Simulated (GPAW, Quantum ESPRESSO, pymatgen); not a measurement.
## Ag (Silver): is the PBE cell converged?

A determination of Ag (Silver) (doi:10.1007/BF01174717, 1988; from the Crystallography Open Database) has the symmetry Fm-3m by its coordinates and, in the standard setting, a = 4.0860 Å, at 293 K. Of 2 other database entries left by a screen for date, conditions and known doubts (one for each paper, copies merged, outliers from papers on other subjects dropped), 2 agree within 0.3 % on the edges; their volumes differ by less than 0.1 %. The database also has entries of this formula in P6_3/mmc, which weren't examined. The calculations give a static lattice, without the thermal and zero-point expansion that the measured cell holds, so a cell somewhat smaller than measured can be the better one. The base settings aren't converged: a higher cutoff moves the PBE volume by +1.7 %. Before PBE is judged against this, how far do numerical settings and the program move its result?

Calculated with Quantum ESPRESSO 7.5; plane-wave DFT, scalar-relativistic, without spin-orbit coupling; levels PBE, program as each step says.

### Step 1. The structure

The structure is cubic, space group Fm-3m (No. 225). Conventional cell: a = 4.086 Å, b = 4.086 Å, c = 4.086 Å, α = 90.00°, β = 90.00°, γ = 90.00°. Ag has 12 Ag at 2.89 Å nearest.

### Step 2. PBE, the base run (Quantum ESPRESSO, GBRV 1.5 ultrasoft)

PBE is the base level; it sets the cell against which the other runs are read. The cutoff is 544 eV.

Contents of pw.in:

```
&control
  calculation = 'vc-relax'
  pseudo_dir = './'
  outdir = './tmp'
  disk_io = 'none'
  tstress = .true.
  tprnfor = .true.
  forc_conv_thr = 3.89e-04
  etot_conv_thr = 1.0e-4
  nstep = 60
/
&system
  ibrav = 0
  nat = 1
  ntyp = 1
  ecutwfc = 40
  ecutrho = 240
  occupations = 'smearing'
  smearing = 'fd'
  degauss = 0.00367
/
&electrons
  conv_thr = 5.0e-09
  mixing_beta = 0.4
  electron_maxstep = 120
/
&ions
/
&cell
  press_conv_thr = 0.15
/
ATOMIC_SPECIES
  Ag 107.868 ag_pbe_v1.4.uspp.F.UPF
CELL_PARAMETERS angstrom
  0.00000000 2.04300000 2.04300000
  2.04300000 0.00000000 2.04300000
  2.04300000 2.04300000 0.00000000
ATOMIC_POSITIONS crystal
  Ag 0.00000000 0.00000000 0.00000000
K_POINTS automatic
  14 14 14 0 0 0
```

Command:

```bash
$ OMP_NUM_THREADS=1 mpirun -n 4 pw.x -nk 4 -in pw.in > pw.x.log
```

What it wrote:

```text
Program PWSCF v.7.5 starts

     This program is part of the open-source Quantum ESPRESSO suite
     for quantum simulation of materials; please cite
         "P. Giannozzi et al., J. Phys.:Condens. Matter 21 395502 (2009);
         "P. Giannozzi et al., J. Phys.:Condens. Matter 29 465901 (2017);
         "P. Giannozzi et al., J. Chem. Phys. 152 154105 (2020);
          URL
     in publications or presentations arising from this work. More details at

     Parallel version (MPI & OpenMP), running on       4 processor cores
     Number of MPI processes:                 4
     Threads/MPI process:                     1

     MPI processes distributed on     1 nodes
     94253 MiB available memory on the printing compute node when the environment starts

     Current dimensions of program PWSCF are:
     Max number of different atomic species (ntypx) = 10
     Max number of k-points (npk) =  40000
     Max angular momentum in pseudopotentials (lmaxx) =  4
     Message from routine setup:
     using ibrav=0 with symmetry is DISCOURAGED, use correct ibrav instead

     K-points division:     npool     =       4
     Subspace diagonalization in iterative solution of the eigenvalue problem:
     a serial algorithm will be used

     G-vector sticks info
     --------------------
     sticks:   dense  smooth     PW     G-vecs:    dense   smooth      PW
     Sum         499     313    109                 7239     3839     749

     Using Slab Decomposition

     bravais-lattice index     =            0
     lattice parameter (alat)  =       5.4599  a.u.
     unit-cell volume          =     115.0884 (a.u.)^3
     number of atoms/cell      =            1
     number of atomic types    =            1
     number of electrons       =        19.00
     number of Kohn-Sham states=           14
     kinetic-energy cutoff     =      40.0000  Ry
     charge density cutoff     =     240.0000  Ry
     scf convergence threshold =      5.0E-09
     mixing beta               =       0.4000
     number of iterations used =            8  plain     mixing
     energy convergence thresh.=      1.0E-04
     force convergence thresh. =      3.9E-04
     press convergence thresh. =      1.5E-01
     Exchange-correlation=  SLA  PW   PBX  PBC
                           (   1   4   3   4   0   0   0)
     nstep                     =           60

     celldm(1)=   5.459869  celldm(2)=   0.000000  celldm(3)=   0.000000
     celldm(4)=   0.000000  celldm(5)=   0.000000  celldm(6)=   0.000000

     crystal axes: (cart. coord. in units of alat)
               a(1) = (   0.000000   0.707107   0.707107 )
               a(2) = (   0.707107   0.000000   0.707107 )
               a(3) = (   0.707107   0.707107   0.000000 )

     reciprocal axes: (cart. coord. in units 2 pi/alat)
               b(1) = ( -0.707107  0.707107  0.707107 )
               b(2) = (  0.707107 -0.707107  0.707107 )
               b(3) = (  0.707107  0.707107 -0.707107 )

     PseudoPot. # 1 for Ag read from file:
     ./ag_pbe_v1.4.uspp.F.UPF
     Pseudo is Ultrasoft + core correction, Zval = 19.0
     Generated by new atomic code, or converted to UPF format
     Using radial grid of  887 points,  6 beta functions with:
                l(1) =   0
                l(2) =   0
                l(3) =   1
                l(4) =   1
                l(5) =   2
                l(6) =   2
     Q(r) pseudized with  6 coefficients,  rinner =    1.300   1.300   1.300
                                                       1.300   1.300

     atomic species   valence    mass     pseudopotential
     Ag               19.00   107.86800     Ag( 1.00)

     48 Sym. Ops., with inversion, found

   Cartesian axes

     site n.     atom                  positions (alat units)
         1        Ag     tau(   1) = (   0.0000000   0.0000000   0.0000000  )

     number of k points=   104  Fermi-Dirac smearing, width (Ry)=  0.0037
     [... k-point list left out ...]

     Dense  grid:     7239 G-vectors     FFT dimensions: (  27,  27,  27)

     Smooth grid:     3839 G-vectors     FFT dimensions: (  24,  24,  24)

     Estimated max dynamical RAM per process >      15.39 MB

     Estimated total dynamical RAM >      56.24 MB

     Initial potential from superposition of free atoms

     starting charge      18.5000, renormalised to      19.0000
     Starting wfcs are   13 randomized atomic wfcs +    1 random wfcs

     total cpu time spent up to now is        0.9 secs

     per-process dynamical memory:    14.1 Mb

     Self-consistent Calculation

     iteration #  1     ecut=    40.00 Ry     beta= 0.40
     Davidson diagonalization with overlap
     ethr =  1.00E-02,  avg # of iterations =  4.2

     total cpu time spent up to now is        1.5 secs

     total energy              =    -295.32829879 Ry
     estimated scf accuracy    <       1.14174176 Ry

     iteration #  2     ecut=    40.00 Ry     beta= 0.40
     Davidson diagonalization with overlap
     ethr =  6.01E-03,  avg # of iterations =  2.0

     total cpu time spent up to now is        2.0 secs

     total energy              =    -295.61399916 Ry
     estimated scf accuracy    <       0.03832132 Ry

     iteration #  3     ecut=    40.00 Ry     beta= 0.40
     Davidson diagonalization with overlap
[...]
The G-vectors are recalculated for the final unit cell
     Results may differ from those at the preceding step.

     G-vector sticks info
     --------------------
     sticks:   dense  smooth     PW     G-vecs:    dense   smooth      PW
     Sum         499     337    121                 7391     4015     869

     Using Slab Decomposition

     bravais-lattice index     =            0
     lattice parameter (alat)  =       5.4599  a.u.
     unit-cell volume          =     118.5268 (a.u.)^3
     number of atoms/cell      =            1
     number of atomic types    =            1
     number of electrons       =        19.00
     number of Kohn-Sham states=           14
     kinetic-energy cutoff     =      40.0000  Ry
     charge density cutoff     =     240.0000  Ry
     scf convergence threshold =      5.0E-11
     mixing beta               =       0.4000
     number of iterations used =            8  plain     mixing
     press convergence thresh. =      1.5E-01
     Exchange-correlation=  SLA  PW   PBX  PBC
                           (   1   4   3   4   0   0   0)

     celldm(1)=   5.459869  celldm(2)=   0.000000  celldm(3)=   0.000000
     celldm(4)=   0.000000  celldm(5)=   0.000000  celldm(6)=   0.000000

     crystal axes: (cart. coord. in units of alat)
               a(1) = (   0.000000   0.714080   0.714080 )
               a(2) = (   0.714080   0.000000   0.714080 )
               a(3) = (   0.714080   0.714080   0.000000 )

     reciprocal axes: (cart. coord. in units 2 pi/alat)
               b(1) = ( -0.700202  0.700202  0.700202 )
               b(2) = (  0.700202 -0.700202  0.700202 )
               b(3) = (  0.700202  0.700202 -0.700202 )

     PseudoPot. # 1 for Ag read from file:
     ./ag_pbe_v1.4.uspp.F.UPF
     Pseudo is Ultrasoft + core correction, Zval = 19.0
     Generated by new atomic code, or converted to UPF format
     Using radial grid of  887 points,  6 beta functions with:
                l(1) =   0
                l(2) =   0
                l(3) =   1
                l(4) =   1
                l(5) =   2
                l(6) =   2
     Q(r) pseudized with  6 coefficients,  rinner =    1.300   1.300   1.300
                                                       1.300   1.300

     atomic species   valence    mass     pseudopotential
     Ag               19.00   107.86800     Ag( 1.00)

     48 Sym. Ops., with inversion, found

   Cartesian axes

     site n.     atom                  positions (alat units)
         1        Ag     tau(   1) = (   0.0000000   0.0000000   0.0000000  )

     number of k points=   104  Fermi-Dirac smearing, width (Ry)=  0.0037
     [... k-point list left out ...]

     Dense  grid:     7391 G-vectors     FFT dimensions: (  27,  27,  27)

     Smooth grid:     4015 G-vectors     FFT dimensions: (  24,  24,  24)

     Estimated max dynamical RAM per process >      15.71 MB

     Estimated total dynamical RAM >      57.41 MB

     Initial potential from superposition of free atoms

     starting charge      18.5000, renormalised to      19.0000
     Starting wfcs are   13 randomized atomic wfcs +    1 random wfcs

[...]
per-process dynamical memory:    20.9 Mb

     Self-consistent Calculation

[...]
c_bands:  1 eigenvalues not converged
[...]
total energy              =    -295.62111790 Ry
[...]
iteration #  5     ecut=    40.00 Ry     beta= 0.40
     Davidson diagonalization with overlap
     ethr =  9.14E-07,  avg # of iterations =  2.1

     total cpu time spent up to now is       16.0 secs

     total energy              =    -295.62116551 Ry
     estimated scf accuracy    <       0.00003403 Ry

     iteration #  6     ecut=    40.00 Ry     beta= 0.40
     Davidson diagonalization with overlap
     ethr =  1.79E-07,  avg # of iterations =  1.4

     total cpu time spent up to now is       16.4 secs

     total energy              =    -295.62116916 Ry
     estimated scf accuracy    <       0.00000128 Ry

     iteration #  7     ecut=    40.00 Ry     beta= 0.40
     Davidson diagonalization with overlap
     ethr =  6.73E-09,  avg # of iterations =  2.0

     total cpu time spent up to now is       16.9 secs

     total energy              =    -295.62116935 Ry
     estimated scf accuracy    <          7.4E-09 Ry

     iteration #  8     ecut=    40.00 Ry     beta= 0.40
     Davidson diagonalization with overlap
     ethr =  3.90E-11,  avg # of iterations =  2.0

     total cpu time spent up to now is       17.4 secs

     total energy              =    -295.62116935 Ry
     estimated scf accuracy    <          6.1E-10 Ry

     iteration #  9     ecut=    40.00 Ry     beta= 0.40
     Davidson diagonalization with overlap
     ethr =  3.19E-12,  avg # of iterations =  2.0

     total cpu time spent up to now is       17.9 secs

     End of self-consistent calculation
     [... eigenvalues left out ...]
     the Fermi energy is    16.6532 ev

!    total energy              =    -295.62116935 Ry
     estimated scf accuracy    <          2.8E-12 Ry
     smearing contrib. (-TS)   =      -0.00018186 Ry
     internal energy E=F+TS    =    -295.62098749 Ry

     The total energy is F=E-TS. E is the sum of the following terms:
     one-electron contribution =    -127.46359756 Ry
     hartree contribution      =      73.08614679 Ry
     xc contribution           =     -28.98035103 Ry
     ewald contribution        =    -212.26318569 Ry

     convergence has been achieved in   9 iterations

     Forces acting on atoms (cartesian axes, Ry/au):

     atom    1 type  1   force =     0.00000000    0.00000000    0.00000000

     Total force =     0.000000     Total SCF correction =     0.000000

     Computing stress (Cartesian axis) and pressure

          total   stress  (Ry/bohr**3)                   (kbar)     P=       -1.45
  -0.00000984  -0.00000000  -0.00000000           -1.45       -0.00       -0.00
  -0.00000000  -0.00000984  -0.00000000           -0.00       -1.45       -0.00
  -0.00000000  -0.00000000  -0.00000984           -0.00       -0.00       -1.45

     Message from routine punch:
     Nothing written, as per user request (disk_io='none')

     [... timings left out ...]
=------------------------------------------------------------------------------=
   JOB DONE.
=------------------------------------------------------------------------------=
```

The job ended after 19 s (4 MPI ranks of Arm Neoverse N1, shared host; peak memory 0.22 GiB).

The steps of the relaxation:

```tsv
step	energy less that of the first step (eV)	largest force (eV/Å)	volume (Å³)
1	0.0000	0.0000	17.05
2	-0.0035	0.0000	17.32
3	-0.0046	0.0000	17.54
4	-0.0046	0.0000	17.56
5	-0.0104	0.0000	17.56
```

```tsv
conventional cell, symmetrised	before	after	change
a (Å)	4.086	4.126	+1.0 %
b (Å)	4.086	4.126	+1.0 %
c (Å)	4.086	4.126	+1.0 %
volume (Å³/atom)	17.05	17.56	+3.0 %
```

Final coordinates:

```
Ag
1.0
     0.00000    2.06315    2.06315
     2.06315    0.00000    2.06315
     2.06315    2.06315    0.00000
Ag
1
Direct
  0.00000 0.00000 0.00000
```

Quantum ESPRESSO ends a cell relaxation with one calculation on a basis chosen anew, whose energy isn't comparable with those of the walk. The program keeps the symmetry of the start, so no distortion to lower symmetry was tested.

Conventional cell: a = 4.1263 Å (+0.99 %); volume 17.564 Å³ an atom.

PBE: volume error +3.0 %.

### Step 3. PBE, k-mesh 7×7×7

This run takes the base input with another k-mesh, to see whether the cell has converged in Brillouin-zone sampling.

pw.in, as its differences from that of step 2:

```diff
@@ -40,2 +40,2 @@
 K_POINTS automatic
-  14 14 14 0 0 0
+  7 7 7 0 0 0
```

What it wrote:

```text
[banner, memory and clock lines left out]
Program PWSCF v.7.5 starts

          URL

     Message from routine setup:
     using ibrav=0 with symmetry is DISCOURAGED, use correct ibrav instead

     G-vector sticks info

     bravais-lattice index     =            0
     lattice parameter (alat)  =       5.4599  a.u.
     unit-cell volume          =     115.0884 (a.u.)^3
     number of atoms/cell      =            1
[...]
Total force =     0.000000     Total SCF correction =     0.000000

     Computing stress (Cartesian axis) and pressure

          total   stress  (Ry/bohr**3)                   (kbar)     P=       -1.13
[...]
-0.00000000  -0.00000768  -0.00000000           -0.00       -1.13       -0.00
  -0.00000000  -0.00000000  -0.00000768           -0.00       -0.00       -1.13

     Message from routine punch:
     Nothing written, as per user request (disk_io='none')

     [... timings left out ...]
[key lines of the parts left out:]
!    total energy              =    -295.62472593 Ry
the Fermi energy is    17.2272 ev
convergence has been achieved in   9 iterations
```

Elapsed: 5.7 s, on 4 MPI ranks; peak memory 0.2 GiB; 22 s of CPU time.

Conventional cell: a = 4.1204 Å (+0.84 %); volume 17.489 Å³ an atom.

PBE, k-mesh 7×7×7: volume error +2.5 %, against +3.0 % for PBE; the edges move by 0.14 % at most.

### Step 4. PBE, cutoff 735 eV

This run takes the base input with another plane-wave cutoff, for wavefunctions and density alike. Stress converges more slowly with the basis than energy does, so cells feel a low cutoff first.

pw.in, as its differences from that of step 3:

```diff
@@ -15,4 +15,4 @@
   ntyp = 1
-  ecutwfc = 40
-  ecutrho = 240
+  ecutwfc = 54
+  ecutrho = 324
   occupations = 'smearing'
@@ -40,2 +40,2 @@
 K_POINTS automatic
-  7 7 7 0 0 0
+  14 14 14 0 0 0
```

What it wrote:

```text
[banner, memory and clock lines left out]
Program PWSCF v.7.5 starts

          URL

     Message from routine setup:
     using ibrav=0 with symmetry is DISCOURAGED, use correct ibrav instead

     G-vector sticks info

     bravais-lattice index     =            0
     lattice parameter (alat)  =       5.4599  a.u.
     unit-cell volume          =     115.0884 (a.u.)^3
     number of atoms/cell      =            1
[...]
Total force =     0.000000     Total SCF correction =     0.000000

     Computing stress (Cartesian axis) and pressure

          total   stress  (Ry/bohr**3)                   (kbar)     P=       -1.36
[...]
0.00000000  -0.00000925  -0.00000000            0.00       -1.36       -0.00
   0.00000000  -0.00000000  -0.00000925            0.00       -0.00       -1.36

     Message from routine punch:
     Nothing written, as per user request (disk_io='none')

     [... timings left out ...]
[key lines of the parts left out:]
!    total energy              =    -295.62446049 Ry
the Fermi energy is    16.2864 ev
convergence has been achieved in   9 iterations
```

Run time: 23 s. Hardware: 4 MPI ranks; peak memory 0.25 GiB.

Conventional cell: a = 4.1496 Å (+1.56 %); volume 17.863 Å³ an atom.

PBE, cutoff 735 eV: volume error +4.7 %, against +3.0 % for PBE; the edges move by 0.56 % at most.

### Step 5. PBE, k-mesh 10×10×10

This run takes the base input with another k-mesh, to see whether the cell has converged in Brillouin-zone sampling.

pw.in, as its differences from that of step 4:

```diff
@@ -15,4 +15,4 @@
   ntyp = 1
-  ecutwfc = 54
-  ecutrho = 324
+  ecutwfc = 40
+  ecutrho = 240
   occupations = 'smearing'
@@ -40,2 +40,2 @@
 K_POINTS automatic
-  14 14 14 0 0 0
+  10 10 10 0 0 0
```

What it wrote:

```text
[banner, memory and clock lines left out]
Program PWSCF v.7.5 starts

          URL

     Message from routine setup:
     using ibrav=0 with symmetry is DISCOURAGED, use correct ibrav instead

     G-vector sticks info

     bravais-lattice index     =            0
     lattice parameter (alat)  =       5.4599  a.u.
     unit-cell volume          =     115.0884 (a.u.)^3
     number of atoms/cell      =            1
[...]
Total force =     0.000000     Total SCF correction =     0.000000

     Computing stress (Cartesian axis) and pressure

          total   stress  (Ry/bohr**3)                   (kbar)     P=       -1.57
[...]
-0.00000000  -0.00001065  -0.00000000           -0.00       -1.57       -0.00
   0.00000000  -0.00000000  -0.00001065            0.00       -0.00       -1.57

     Message from routine punch:
     Nothing written, as per user request (disk_io='none')

     [... timings left out ...]
[key lines of the parts left out:]
!    total energy              =    -295.62029280 Ry
the Fermi energy is    16.6065 ev
convergence has been achieved in   9 iterations
```

It took 9.7 s on 4 MPI ranks; peak memory 0.21 GiB; 39 s of CPU time.

Conventional cell: a = 4.1300 Å (+1.08 %); volume 17.612 Å³ an atom.

PBE, k-mesh 10×10×10: volume error +3.3 %, against +3.0 % for PBE; the edges move by 0.09 % at most.

(Continued in part 2 of 2.)

[Logs are printed without paths, hosts, clocks, repeated set-up lines and the standing remarks that a program may print on its own settings, such as how far it seeks lower states.]

[Hosts, paths, dates, database ids (printed as entryN), source tags and the programs' standing remarks are cut or masked in the printed files.]

[Quantum ESPRESSO's closing line is left out.]
